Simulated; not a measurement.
**V_O (site 2) (−1) in a 96-atom cell of ZrO2 (P2_1/c)**

Wanted: the geometry of V_O (site 2) at charge −1 in ZrO2 (P2_1/c), and the states that it brings. We take a cell of 96 host atoms with 1 O taken out.

Program: an electronic-structure code. Level of theory: plane-wave PAW DFT, r2SCAN; relaxation and single points of a defect supercell at fixed charge in a uniform background. Results are calculated unless marked as measured.

### Step 1. Starting point

The cell holds 95 atoms: 32 Zr and 63 O. Its edges and angles: a = 10.304 Å, b = 10.454 Å, c = 10.658 Å, α = 90.0°, β = 99.4°, γ = 90.0°. It derives from ZrO2 (space group P2_1/c). Nearest the centre at fractional (0.725, 0.371, 0.489): Zr51 at 2.15 Å, Zr49 at 2.17 Å, Zr61 at 2.26 Å, Zr87 at 2.27 Å, O71 at 2.55 Å, O66 at 2.59 Å, O67 at 2.67 Å, O56 at 2.67 Å. The cell carries charge −1.

The host's dielectric constants go in as inputs: principal values (4.99, 5.46, 5.48) for the electrons alone, principal values (17.55, 22.75, 24.92) with the ions, computed on the host (DFPT, PBEsol, on the r2SCAN cell), and a cell off the functional's own equilibrium shifts the ionic part.

The cell's shortest repeat is 10.3 Å.

The run is spin-polarised, with the moment locked to 1 μB.

### Step 2. Relaxing the atoms, r2SCAN

Each atom starts 0.05 Å or so off its site in a random direction. Forces are taken at one point at (¼, ¼, ¼). The cell holds 1 electron more than the neutral one, with a uniform background that keeps it neutral on the whole. The electron count is odd, so at least one spin is unpaired; this run locks the moment at 1 μB.

Contents of qm1_M1.relax/input.yaml:

```yaml
crystal:
  lattice:
    - [10.30448712, 0.0, 0.00352834]
    - [0.0, 10.45403705, 0.0]
    - [-1.74354127, 0.0, 10.51483505]
  atoms:
    - { symbol: Zr, position: [0.36192815, 0.47894413, 0.39512011] }
    - { symbol: Zr, position: [0.36192815, 0.27105587, 0.14512011] }
    - { symbol: Zr, position: [0.13807185, 0.22894413, 0.35487989] }
[... 1 atom line left out ...]
    - { symbol: O, position: [0.0346024, 0.08315554, 0.42201239] }
[... 4 atom lines left out ...]
    - { symbol: O, position: [0.22480158, 0.37131398, 0.48895345] }
    - { symbol: O, position: [0.4653976, 0.33315554, 0.32798761] }
    - { symbol: O, position: [0.4653976, 0.41684446, 0.07798761] }
[... 1 atom line left out ...]
    - { symbol: Zr, position: [0.36192815, 0.27105587, 0.64512011] }
[... 3 atom lines left out ...]
    - { symbol: O, position: [0.0346024, 0.16684446, 0.67201239] }
    - { symbol: O, position: [0.27519842, 0.12868602, 0.51104655] }
[... 3 atom lines left out ...]
    - { symbol: O, position: [0.4653976, 0.33315554, 0.82798761] }
    - { symbol: O, position: [0.4653976, 0.41684446, 0.57798761] }
[... 4 atom lines left out ...]
    - { symbol: O, position: [0.0346024, 0.58315554, 0.42201239] }
[... 10 atom lines left out ...]
    - { symbol: Zr, position: [0.13807185, 0.52105587, 0.60487989] }
[... 1 atom line left out ...]
    - { symbol: O, position: [0.0346024, 0.66684446, 0.67201239] }
[... 6 atom lines left out ...]
    - { symbol: Zr, position: [0.86192815, 0.47894413, 0.39512011] }
    - { symbol: Zr, position: [0.86192815, 0.27105587, 0.14512011] }
    - { symbol: Zr, position: [0.63807185, 0.22894413, 0.35487989] }
[... 1 atom line left out ...]
    - { symbol: O, position: [0.5346024, 0.08315554, 0.42201239] }
    - { symbol: O, position: [0.5346024, 0.16684446, 0.17201239] }
[... 1 atom line left out ...]
    - { symbol: O, position: [0.72480158, 0.37868602, 0.23895345] }
    - { symbol: O, position: [0.77519842, 0.12131398, 0.26104655] }
    - { symbol: O, position: [0.9653976, 0.33315554, 0.32798761] }
[... 1 atom line left out ...]
    - { symbol: Zr, position: [0.86192815, 0.47894413, 0.89512011] }
    - { symbol: Zr, position: [0.86192815, 0.27105587, 0.64512011] }
    - { symbol: Zr, position: [0.63807185, 0.22894413, 0.85487989] }
    - { symbol: Zr, position: [0.63807185, 0.02105587, 0.60487989] }
[... 1 atom line left out ...]
    - { symbol: O, position: [0.5346024, 0.16684446, 0.67201239] }
    - { symbol: O, position: [0.77519842, 0.12868602, 0.51104655] }
    - { symbol: O, position: [0.72480158, 0.37868602, 0.73895345] }
    - { symbol: O, position: [0.77519842, 0.12131398, 0.76104655] }
[... 1 atom line left out ...]
    - { symbol: O, position: [0.9653976, 0.33315554, 0.82798761] }
    - { symbol: O, position: [0.9653976, 0.41684446, 0.57798761] }
    - { symbol: Zr, position: [0.86192815, 0.97894413, 0.39512011] }
[... 1 atom line left out ...]
    - { symbol: Zr, position: [0.63807185, 0.72894413, 0.35487989] }
    - { symbol: Zr, position: [0.63807185, 0.52105587, 0.10487989] }
    - { symbol: O, position: [0.5346024, 0.58315554, 0.42201239] }
    - { symbol: O, position: [0.5346024, 0.66684446, 0.17201239] }
[... 2 atom lines left out ...]
    - { symbol: O, position: [0.77519842, 0.62131398, 0.26104655] }
    - { symbol: O, position: [0.72480158, 0.87131398, 0.48895345] }
[... 3 atom lines left out ...]
    - { symbol: Zr, position: [0.86192815, 0.77105587, 0.64512011] }
[... 1 atom line left out ...]
    - { symbol: Zr, position: [0.63807185, 0.52105587, 0.60487989] }
[... 1 atom line left out ...]
    - { symbol: O, position: [0.5346024, 0.66684446, 0.67201239] }
    - { symbol: O, position: [0.77519842, 0.62868602, 0.51104655] }
[... 1 atom line left out ...]
    - { symbol: O, position: [0.77519842, 0.62131398, 0.76104655] }
[... 2 atom lines left out ...]
    - { symbol: O, position: [0.9653976, 0.91684446, 0.57798761] }
  host:
    repeats: [2, 2, 2]
    atoms:
      - { symbol: Zr, position: [0.7238563, 0.95788826, 0.79024022] }
      - { symbol: Zr, position: [0.7238563, 0.54211174, 0.29024022] }
      # ... 10 more atoms of the perfect host
total_charge: -1
basis:
  ecutwfc: 500
  xc_grid: 2
hamiltonian:
  xc: r2scan
  pseudopotentials: { kind: paw, paw: { folder: soft_1 } }
kpoints:
  mp_grid: { grid: [1, 1, 1], shift: [0.25, 0.25, 0.25] }
magnetization:
  spin_polarized: true
  initial_magnetization: 1
  spin_locking: { lock_magnetization: hard }
scf:
  occupations: { method: fixed }
  max_iter: 100
output:
  forces: true
  charged_corrections:
    epsilon: [[5.41, 0.0, 0.17], [0.0, 5.46, 0.0], [0.17, 0.0, 5.06]]
    static_epsilon: [[24.57, 0.0, 1.56], [0.0, 22.75, 0.0], [1.56, 0.0, 17.9]]
    defect_position: [0.724802, 0.371314, 0.488953]
relax:
  f_tol: 0.02
  max_steps: 80
  random_displacement: { amplitude: 0.05, seed: 2182 }
checkpoint:
  write: "../qm1_M1.relax.run"
  compress: false
  write_wavefunctions: true
  write_every: 100000
```

Command:

```bash
dft run input.yaml --threads 8 --pin off --max-ram 15073MiB --backend cpu --events-out ev --progress --plain --runs-dir out
```

Numbers of over 12 decimals in the logs are rounded to 6 here.

Log:

```text
[... repeated set-up lines and file paths are left out, and long positions are rounded to six places ...]
Warning: This run holds its total moment fixed (magnetization.spin_locking.lock_magnetization: hard) and mixes its density by anderson or broyden (scf.mixing.algorithm, typed or taken by auto). [...]
Engine: dft, aarch64-unknown-linux-gnu
Pseudopotentials: kind: paw
Pseudopotential: Zr, paw, valence charge 12, recommended cutoff 500 eV (meta_gga), soft_1/Zr.paw
Pseudopotential: O, paw, valence charge 6, recommended cutoff 500 eV (meta_gga), soft_1/O.paw
Functional definition: r2SCAN
  parameter k0 = 0.174
  parameter k1 = 0.065
  parameter a1 = 4.9479
  exchange = r2scan_x(k0 = k0, k1 = k1, a1 = a1)
  correlation = r2scan_c
Crystal: 95 atoms, lattice volume = 1132.759 Å³
Basis set: ecut = 500 eV, 28759 PW (Γ), exchange–correlation on 160×160×160 points (8 copies of the dense FFT grid, shifted against one another)
Bands: 477, of which v1, the nominal top of the filled ones, is band 382 counted from 1 (381 counted from 0)
Symmetry: 1 space group operations
k-points: 1
Non-local potential: Zr, projectors of the file, l = 0: 3, l = 1: 2, l = 2: 2, l = 3: 1
Non-local potential: O, projectors of the file, l = 0: 2, l = 1: 2, l = 2: 1
PAW form: soft (Blöchl's): semilocal exchange-correlation on the pseudo side does not see the compensation charge
PAW frozen core: Zr, regenerated for the run's functional (the file was generated under x = pbe(κ = 0.804, μ = 0.219515), c = pbe(β = 0.066725))
PAW frozen core: O, regenerated for the run's functional (the file was generated under x = pbe(κ = 0.804, μ = 0.219515), c = pbe(β = 0.066725))
PAW one-centre angular grid: Zr, 590 points (default); XC on 160 Gauss nodes
PAW one-centre angular grid: O, 302 points (default); XC on 160 Gauss nodes
Initial density: superposition of atomic densities (chi_scale 0.1, normalization cell, long waves kept (reshape's long-wave potential 0.28 eV rms))
Starting moments: Σ|m| = 1 μB on 95 of 95 sites
Initial wavefunctions: pseudopotential atomic-orbital guess
Functional: x = r2scan, c = r2scan; τ floored in thin density (d = 2e-4 eV/Å³)
SCF iter   1: F=—  HF=-170231.670494 eV  |F-HF|=—  |Δ(HF+E_count)|=         —  Δρ=3.01e-2 (↑2.98e-2 ↓3.01e-2)  dr2=4.66e1  dr2_τ=2.03e0  dr2_m=5.67e-2  M=1.000 μB ∫|m|=1.060 μB  β_m=1.20  ethr=3.10e-3  ⟨swp⟩=5.0  Hψ=2614  notcnv=0  defer=186
preconditioner: auto → Resta (q_TF=auto, 2.554 Å⁻¹)  ε∞=5.1  [insulator: Δε(μ)=0.404 eV  Ē_g=12.255 eV  n_scr=316 (ndim 8)  ℏωp=24.8 eV  f_vac=0.000  ε∞_Penn≈5.1]
spin=Collinear: Resta preconditioning applied to the charge; magnetization (m = ρ↑ − ρ↓) channel mixes plain (no charge-response kernel on spin).
SCF iter   2: F=—  HF=-170232.471839 eV  |F-HF|=—  |Δ(HF+E_count)|=   8.01e-1  Δρ=2.14e-2 (↑2.13e-2 ↓2.14e-2)  dr2=2.19e1  dr2_τ=2.54e-1  dr2_m=2.85e-3  M=1.000 μB ∫|m|=1.130 μB  β_m=1.20  ethr=3.10e-3  ⟨swp⟩=3.0  Hψ=1663  notcnv=0  defer=183  κ⁻¹=1.0e0(r=1)
SCF iter   3: F=—  HF=-170235.179636 eV  |F-HF|=—  |Δ(HF+E_count)|=    2.71e0  Δρ=1.25e-2 (↑1.24e-2 ↓1.25e-2)  dr2=5.79e0  dr2_τ=8.03e-2  dr2_m=3.36e-3  M=1.000 μB ∫|m|=1.153 μB  β_m=1.20  ethr=2.88e-3  ⟨swp⟩=4.0  Hψ=2318  notcnv=0  defer=186  κ⁻¹=1.4e-1(r=2)
SCF iter   4: F=—  HF=-170235.813976 eV  |F-HF|=—  |Δ(HF+E_count)|=   6.34e-1  Δρ=6.78e-3 (↑6.78e-3 ↓5.91e-3)  dr2=2.05e0  dr2_τ=2.23e-2  dr2_m=2.51e-2  M=1.000 μB ∫|m|=1.206 μB  β_m=1.20  ethr=7.59e-4  ⟨swp⟩=3.0  Hψ=1263  notcnv=0  defer=186  κ⁻¹=4.1e-2(r=3)
SCF iter   5: F=—  HF=-170235.790407 eV  |F-HF|=—  |Δ(HF+E_count)|=   2.36e-2  Δρ=4.45e-3 (↑4.45e-3 ↓4.29e-3)  dr2=1.21e0  dr2_τ=9.01e-3  dr2_m=1.01e-3  M=1.000 μB ∫|m|=1.143 μB  β_m=1.20  ethr=2.69e-4  ⟨swp⟩=2.0  Hψ=1421  notcnv=0  defer=187  κ⁻¹=9.3e-3(r=4)
SCF iter   6: F=—  HF=-170235.756697 eV  |F-HF|=—  |Δ(HF+E_count)|=   3.37e-2  Δρ=2.39e-3 (↑2.39e-3 ↓1.55e-3)  dr2=3.09e-1  dr2_τ=5.01e-3  dr2_m=1.68e-2  M=1.000 μB ∫|m|=1.144 μB  β_m=1.20  ethr=1.59e-4  ⟨swp⟩=5.0  Hψ=1366  notcnv=0  defer=187  κ⁻¹=1.8e-3(r=5)
SCF iter   7: F=—  HF=-170235.770017 eV  |F-HF|=—  |Δ(HF+E_count)|=   1.33e-2  Δρ=1.63e-3 (↑1.63e-3 ↓1.18e-3)  dr2=1.33e-1  dr2_τ=1.43e-3  dr2_m=3.44e-3  M=1.000 μB ∫|m|=1.118 μB  β_m=1.20  ethr=4.05e-5  ⟨swp⟩=3.0  Hψ=1409  notcnv=0  defer=187  κ⁻¹=7.5e-4(r=6)
SCF iter   8: F=—  HF=-170235.774028 eV  |F-HF|=—  |Δ(HF+E_count)|=   4.01e-3  Δρ=8.42e-4 (↑8.42e-4 ↓8.42e-4)  dr2=2.35e-2  dr2_τ=4.27e-4  dr2_m=2.09e-4  M=1.000 μB ∫|m|=1.127 μB  β_m=1.20  ethr=1.74e-5  ⟨swp⟩=4.0  Hψ=1549  notcnv=0  defer=187  κ⁻¹=4.0e-4(r=7)
SCF iter   9: F=—  HF=-170235.783213 eV  |F-HF|=—  |Δ(HF+E_count)|=   9.18e-3  Δρ=4.88e-4 (↑4.88e-4 ↓3.63e-4)  dr2=1.16e-2  dr2_τ=1.27e-4  dr2_m=3.10e-4  M=1.000 μB ∫|m|=1.133 μB  β_m=1.20  ethr=3.08e-6  ⟨swp⟩=3.5  Hψ=1545  notcnv=0  defer=187  κ⁻¹=6.5e-5(r=8)
SCF iter  10: F=—  HF=-170235.784178 eV  |F-HF|=—  |Δ(HF+E_count)|=   9.65e-4  Δρ=1.61e-4 (↑1.50e-4 ↓1.61e-4)  dr2=1.07e-3  dr2_τ=1.78e-5  dr2_m=1.18e-5  M=1.000 μB ∫|m|=1.126 μB  β_m=1.20  ethr=1.52e-6  ⟨swp⟩=3.0  Hψ=1546  notcnv=0  defer=187  κ⁻¹=5.0e-5(r=8)
SCF iter  11: F=—  HF=-170235.782628 eV  |F-HF|=—  |Δ(HF+E_count)|=   1.55e-3  Δρ=7.82e-5 (↑7.78e-5 ↓7.82e-5)  dr2=2.08e-4  dr2_τ=5.12e-6  dr2_m=3.50e-6  M=1.000 μB ∫|m|=1.125 μB  β_m=1.20  ethr=1.41e-7  ⟨swp⟩=2.0  Hψ=1467  notcnv=0  defer=187  κ⁻¹=2.0e-5(r=8)
SCF iter  12: F=—  HF=-170235.782716 eV  |F-HF|=—  |Δ(HF+E_count)|=   8.84e-5  Δρ=5.37e-5 (↑5.37e-5 ↓5.10e-5)  dr2=9.63e-5  dr2_τ=2.26e-6  dr2_m=9.96e-7  M=1.000 μB ∫|m|=1.125 μB  β_m=1.20  ethr=2.72e-8  ⟨swp⟩=2.0  Hψ=1507  notcnv=0  defer=187  κ⁻¹=1.3e-5(r=8)
SCF iter  13: F=—  HF=-170235.782774 eV  |F-HF|=—  |Δ(HF+E_count)|=   5.79e-5  Δρ=2.04e-5 (↑2.04e-5 ↓1.93e-5)  dr2=1.36e-5  dr2_τ=3.24e-7  dr2_m=4.86e-7  M=1.000 μB ∫|m|=1.125 μB  β_m=1.20  ethr=1.26e-8  ⟨swp⟩=3.0  Hψ=1510  notcnv=0  defer=187  κ⁻¹=2.3e-6(r=8)
SCF iter  14: F=-170235.782779 eV  HF=-170235.782780 eV  |F-HF|=2.93e-7  |Δ(HF+E_count)|=   5.52e-6  Δρ=1.13e-5 (↑1.13e-5 ↓1.07e-5)  dr2=5.65e-6  dr2_τ=8.43e-8  dr2_m=5.80e-8  M=1.000 μB ∫|m|=1.125 μB  ethr=1.31e-9  ⟨swp⟩=4.0  Hψ=2490  notcnv=0
SCF 1 converged in 14 iterations: F = -170235.782779 eV  dr2 = 5.65e-6
  greatest PAW one-centre occupation: 1.005 electrons in one spin orbital (limit 2), on the Zr atom at site 13 (counted from 0), in its partial waves of l = 0
relax step   1: F+E_penalty+E_count = -170235.78277944 eV  Δ(F+E_penalty+E_count) = +0.000e0 eV  max|allowed force component| = 1.749e0 eV/Å  Δτ_max = 0.0000 Å  (14 SCF iters, dr2 threshold 1.00e-5 eV, accepted)
[...]
SCF iter   2: F=—  HF=-170237.796669 eV  |F-HF|=—  |Δ(HF+E_count)|=   4.72e-4  Δρ=4.82e-5 (↑4.82e-5 ↓4.82e-5)  dr2=6.56e-5  dr2_τ=1.35e-6  dr2_m=3.41e-8  M=1.000 μB ∫|m|=1.112 μB  β_m=1.20  ethr=1.52e-8  ⟨swp⟩=2.0  Hψ=1783  notcnv=0  defer=180  κ⁻¹=1.0e0(r=1)
SCF iter   3: F=—  HF=-170237.794849 eV  |F-HF|=—  |Δ(HF+E_count)|=   1.82e-3  Δρ=2.90e-5 (↑2.90e-5 ↓2.90e-5)  dr2=2.47e-5  dr2_τ=4.99e-7  dr2_m=8.32e-9  M=1.000 μB ∫|m|=1.112 μB  β_m=1.20  ethr=8.60e-9  ⟨swp⟩=2.0  Hψ=1296  notcnv=0  defer=180  κ⁻¹=1.3e-2(r=2)
SCF iter   4: F=—  HF=-170237.794853 eV  |F-HF|=—  |Δ(HF+E_count)|=   4.01e-6  Δρ=7.83e-6 (↑7.83e-6 ↓7.68e-6)  dr2=2.37e-6  dr2_τ=3.36e-8  dr2_m=1.05e-8  M=1.000 μB ∫|m|=1.112 μB  β_m=1.20  ethr=3.24e-9  ⟨swp⟩=2.5  Hψ=1479  notcnv=0  defer=180  κ⁻¹=7.0e-4(r=3)
SCF iter   5: F=—  HF=-170237.794853 eV  |F-HF|=—  |Δ(HF+E_count)|=   5.47e-7  Δρ=4.29e-6 (↑4.17e-6 ↓4.29e-6)  dr2=6.52e-7  dr2_τ=1.07e-8  dr2_m=1.77e-9  M=1.000 μB ∫|m|=1.112 μB  β_m=1.20  ethr=3.11e-10  ⟨swp⟩=3.0  Hψ=1478  notcnv=0  defer=180  κ⁻¹=2.7e-4(r=4)
SCF iter   6: F=—  HF=-170237.794854 eV  |F-HF|=—  |Δ(HF+E_count)|=   1.68e-7  Δρ=2.19e-6 (↑2.19e-6 ↓2.15e-6)  dr2=1.54e-7  dr2_τ=2.50e-9  dr2_m=1.29e-9  M=1.000 μB ∫|m|=1.112 μB  β_m=1.20  ethr=8.54e-11  ⟨swp⟩=2.5  Hψ=1389  notcnv=0  defer=180  κ⁻¹=4.5e-5(r=5)
SCF iter   7: F=-170237.794854 eV  HF=-170237.794854 eV  |F-HF|=8.91e-9  |Δ(HF+E_count)|=   4.73e-8  Δρ=1.27e-6 (↑1.26e-6 ↓1.27e-6)  dr2=5.38e-8  dr2_τ=8.37e-10  dr2_m=1.77e-10  M=1.000 μB ∫|m|=1.112 μB  ethr=1.31e-11  ⟨swp⟩=4.0  Hψ=2451  notcnv=0
SCF 12 converged in 7 iterations: F = -170237.794854 eV  dr2 = 5.38e-8
relax step  12: F+E_penalty+E_count = -170237.79485371 eV  Δ(F+E_penalty+E_count) = -2.362e-4 eV  max|allowed force component| = 2.673e-3 eV/Å  Δτ_max = 0.0040 Å  (7 SCF iters, accepted)
NSCF: frozen V_eff on 1 k-points
the band table was solved once a step of the walk had ended and its energy, with any forces and stress, was formed, with the checks that follow a solve (3904 applications of the Hamiltonian). They found nothing against the state; [...]
iter 1 solved again at ethr=7.03e-12 eV; its pass at ethr=3.10e-3 eV (dr2=5.36e-8 eV) is discarded
SCF iter   1: F=—  HF=-170237.794854 eV  |F-HF|=—  |Δ(HF+E_count)|=         —  Δρ=1.27e-6 (↑1.26e-6 ↓1.27e-6)  dr2=5.38e-8  dr2_τ=8.36e-10  dr2_m=1.76e-10  M=1.000 μB ∫|m|=1.112 μB  β_m=1.20  ethr=7.03e-12  ⟨swp⟩=1.0  Hψ=2648  notcnv=0
SCF iter   2: F=-170237.794854 eV  HF=-170237.794854 eV  |F-HF|=1.13e-8  |Δ(HF+E_count)|=   8.76e-9  Δρ=9.41e-7 (↑9.28e-7 ↓9.41e-7)  dr2=2.75e-8  dr2_τ=4.72e-10  dr2_m=6.10e-11  M=1.000 μB ∫|m|=1.112 μB  ethr=7.03e-12  ⟨swp⟩=3.5  Hψ=2078  notcnv=0
SCF 13 converged in 2 iterations: F = -170237.794854 eV  dr2 = 2.75e-8
NSCF: frozen V_eff on 1 k-points
the band table was solved once a step of the walk had ended and its energy, with any forces and stress, was formed, with the checks that follow a solve (2680 applications of the Hamiltonian). They found nothing against the state; [...]
SCF converged after 2 iterations
Stability not checked: this state was not tested for a lower state beside it, because the mixer in use, unlike msr1, does not test its closes by its own steps (another_mixer; see scf.mixing.algorithm and scf.lower_state_search)
Magnetization: 1.0000 μB (382.0000 up, 381.0000 down)
Absolute magnetization: 1.1265 μB (∫|ρ↑−ρ↓|, with the PAW one-centre terms)
Spin contamination: 0.0076 ħ² per cell (⟨S²⟩ above its minimum at these occupations)
Per-site moments (μB) at R_I (Å): [(0.00683721, 0.842704), (0.00221224, 0.846820), (0.011619, 0.837562), [... 92 left out ...]
Free energy (F): -170237.794854 eV
Harris-Foulkes:  -170237.794854 eV  (|F-HF|=1.13e-8)
Internal energy: -170237.794854 eV  (E = F + TS)
E sigma→0 (E₀):  -170237.794854 eV
Fermi energy:    13.752674 (↑ 13.752674, ↓ 12.543338) eV
--- Per-component energies (eV) ---
  E_band       = -3693.051499
  E_kinetic    = 20886.450937
  E_local      = -39995.933737  (includes V_loc(G=0)·N_el)
  E_nonlocal   = 5552.336253
  E_hartree    = 13979.841913
  E_xc         = -9322.610118
  E_vxc        = -13022.318535  (∫ρ·V_xc dr)
  E_paw        = -105757.903504  (= ΣΔE_a)
  E_vpaw       = -5868.726398  (= ΣTr[D̂ρ^β])
  E_aug_tail   = 0.016730  (compensation charges beyond the density's cutoff)
  E_vtau       = 795.437449  (kinetic-family band-sum trace: ∫τ·v_τ [+ j·A + Jᵃ·Aᵃ] dr)
  E_ewald      = -55572.709299
  E_core_change = -7.284029  (= ΣΔE_core)
  E_smearing   = -0.000000  (= −TS)
  E_closure    = 0.000000  (closes the sum)
  E_deformation_potential = -20.043298  (in the stress; not in F)
  Σ components = -170237.794854   (vs F -170237.794854, Δ=0.00e0)
--- Forces (eV/Å), atoms counted from 1 ---
  atom   1  Zr     0.00064601     0.00085042     0.00097192
  atom   2  Zr     0.00076833    -0.00091650     0.00013992
  [... 8 atoms left out ...]
  atom  11  O     -0.00222635     0.00056477    -0.00081709
  [... 37 atoms left out ...]
  atom  49  Zr    -0.00061534     0.00081248    -0.00065750
  [... 1 atom left out ...]
  atom  51  Zr    -0.00001720     0.00096733     0.00065339
  [... 4 atoms left out ...]
  atom  56  O     -0.00038892    -0.00011168    -0.00108233
  [... 4 atoms left out ...]
  atom  61  Zr     0.00033351     0.00122565     0.00061209
  [... 4 atoms left out ...]
  atom  66  O     -0.00090562    -0.00061431     0.00019366
  atom  67  O     -0.00139108     0.00123294    -0.00051410
  [... 3 atoms left out ...]
  atom  71  O     -0.00099871    -0.00045557     0.00030600
  [... 15 atoms left out ...]
  atom  87  Zr    -0.00055091    -0.00263287    -0.00007046
  [... 2 atoms left out ...]
  atom  90  O     -0.00093076     0.00169875     0.00062162
  [... 5 atoms left out ...]
  max |Σ_I F_I| component: 3.28e-3 eV/Å
--- Charged-cell corrections in eV (Makov–Payne, q = -1.000 e, ε = [[24.570, 0.000, 1.560], [0.000, 22.750, 0.000], [1.560, 0.000, 17.900]]) ---
  F (periodic)     = -170237.794854  (uncorrected; the corrections below are reported, never added to it)
  E_corr1          = +0.090423  (monopole, q²α_M/2ε̄L, of the cell on which ε is isotropic)
  F Makov-Payne    = -170237.704431  (F + E_corr1; no measured alignment; for a localised charge, not one spread in a band: unchecked)
  no potential alignment in this run, which stands beside a crystal: run the host's input off dft write-host-input, and read the two finished runs by dft place-levels (neither reads a slab, a wire or a sheet, whose cell leaves a vacuum)
--- Band table (eV) ---
  k-point 0 ↑: bands = ["-39.1055", "-39.0989", "-39.0902", "-39.0868", [... 469 left out ...] "17.3561", "17.4032", "17.4505", "17.4726"]
  k-point 0 ↓: bands = ["-39.1034", "-39.0970", "-39.0882", "-39.0849", [... 469 left out ...] "17.3775", "17.4232", "17.4696", "17.5051"]
--- Relaxed structure (12 steps of the walk, 11 accepted, 0 SCFs on fresh bases) ---
  F+E_penalty+E_count = -170237.79485371 eV   max|allowed force component| = 2.673e-3 eV/Å
  atoms:
    - { symbol: Zr, position: [0.361856, 0.477683, 0.394674] }
    - { symbol: Zr, position: [0.364200, 0.270551, 0.145801] }
    [... 8 atoms left out ...]
    - { symbol: O, position: [0.466516, 0.334151, 0.327803] }
    [... 37 atoms left out ...]
    - { symbol: Zr, position: [0.856768, 0.472207, 0.398466] }
    [... 1 atom left out ...]
    - { symbol: Zr, position: [0.643458, 0.231273, 0.357440] }
    [... 4 atoms left out ...]
    - { symbol: O, position: [0.723115, 0.378238, 0.240122] }
    [... 4 atoms left out ...]
    - { symbol: Zr, position: [0.860939, 0.269275, 0.640277] }
    [... 4 atoms left out ...]
    - { symbol: O, position: [0.771283, 0.127361, 0.511328] }
    - { symbol: O, position: [0.724314, 0.376316, 0.733022] }
    [... 3 atoms left out ...]
    - { symbol: O, position: [0.961941, 0.418947, 0.579914] }
    [... 15 atoms left out ...]
    - { symbol: Zr, position: [0.637969, 0.520325, 0.605322] }
    [... 2 atoms left out ...]
    - { symbol: O, position: [0.774384, 0.628129, 0.511726] }
    [... 5 atoms left out ...]
```

Wall time 10 min (8 threads of Arm Neoverse V2, shared host); peak memory 7.7 GiB; 80 min of CPU time.

(Continued in part 2 of 2.)

[Logs are printed without paths, hosts, clocks, repeated set-up lines and the standing remarks that a program may print on its own settings, such as how far it seeks lower states.]

[Hosts, paths, dates, database ids (printed as entryN), source tags and the programs' standing remarks are cut or masked in the printed files.]

[A defect's name tells the site on which it was built; relaxed atoms can leave that site.]

[For some hosts the program warned that the k-mesh of the response run may be too coarse for force constants and the static dielectric constant; such warnings are not shown here.]
